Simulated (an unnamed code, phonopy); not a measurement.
### How KI (Fm-3m) expands on warming

It takes space group Fm-3m (No. 225, cubic). Conventional cell: a = 6.817 Å, b = 6.817 Å, c = 6.817 Å, α = 90.00°, β = 90.00°, γ = 90.00°. Nearest to K lie 6 I at 3.41 Å. Nearest to I lie 6 K at 3.41 Å. Farther neighbours and most contacts between anions are not listed.

```
K I
1.0
     0.00000    3.40872    3.40872
     3.40872    0.00000    3.40872
     3.40872    3.40872    0.00000
K I
1 1
Direct
  0.00000 0.00000 0.00000
  0.50000 0.50000 0.50000
```

```
method                                           : DFT LDA, scalar-relativistic, plane waves, PAW
program                                          : the unnamed code and phonopy 4.10.0
settings of one run                              : cutoff 487.2 eV, 12×12×12 k-mesh, fixed occupations, search for lower states off, highest temperature 500 K, menu sort converge, 4×4×4 q-mesh, PAW set soft 2
cost                                             : 8 runs, 50 min in all on 8 threads of Arm Neoverse V2, shared host (the runs of this entry)
notes                                            : The program’s warnings: thermal expansion settings.
settings of these figures                        : LDA, 487.2 eV, k 12×12×12, q 4×4×4
volume expansion coefficient at 298 K            : 121.6 1e-6/K
C_P at 298 K                                     : 26.02 J/mol-atom/K
entropy at 298 K                                 : 52.36 J/mol-atom/K
isothermal bulk modulus at 298 K                 : 13.14 GPa
Grüneisen parameter at 298 K                     : 1.602
volume at 298 K                                  : 40.96 Å³/atom
principal linear expansion coefficients at 298 K : 40.53, 40.53, 40.53 1e-6/K
```

Near room temperature KI expands by 122 × 10⁻⁶/K in volume by LDA, with C_P = 26.0 J/(mol K) per mole of atoms and B_T = 13.1 GPa. C_P at room temperature is 104 % of the classical 3R an atom; C_V is 99 %, and the rest is expansion work.

[Logs are printed without paths, hosts, clocks, repeated set-up lines and the standing remarks that a program may print on its own settings, such as how far it seeks lower states.]

[Hosts, paths, dates, database ids (printed as entryN), source tags and the programs' standing remarks are cut or masked in the printed files.]

[A step with changed settings may run another functional than the one named; its input shows which.]
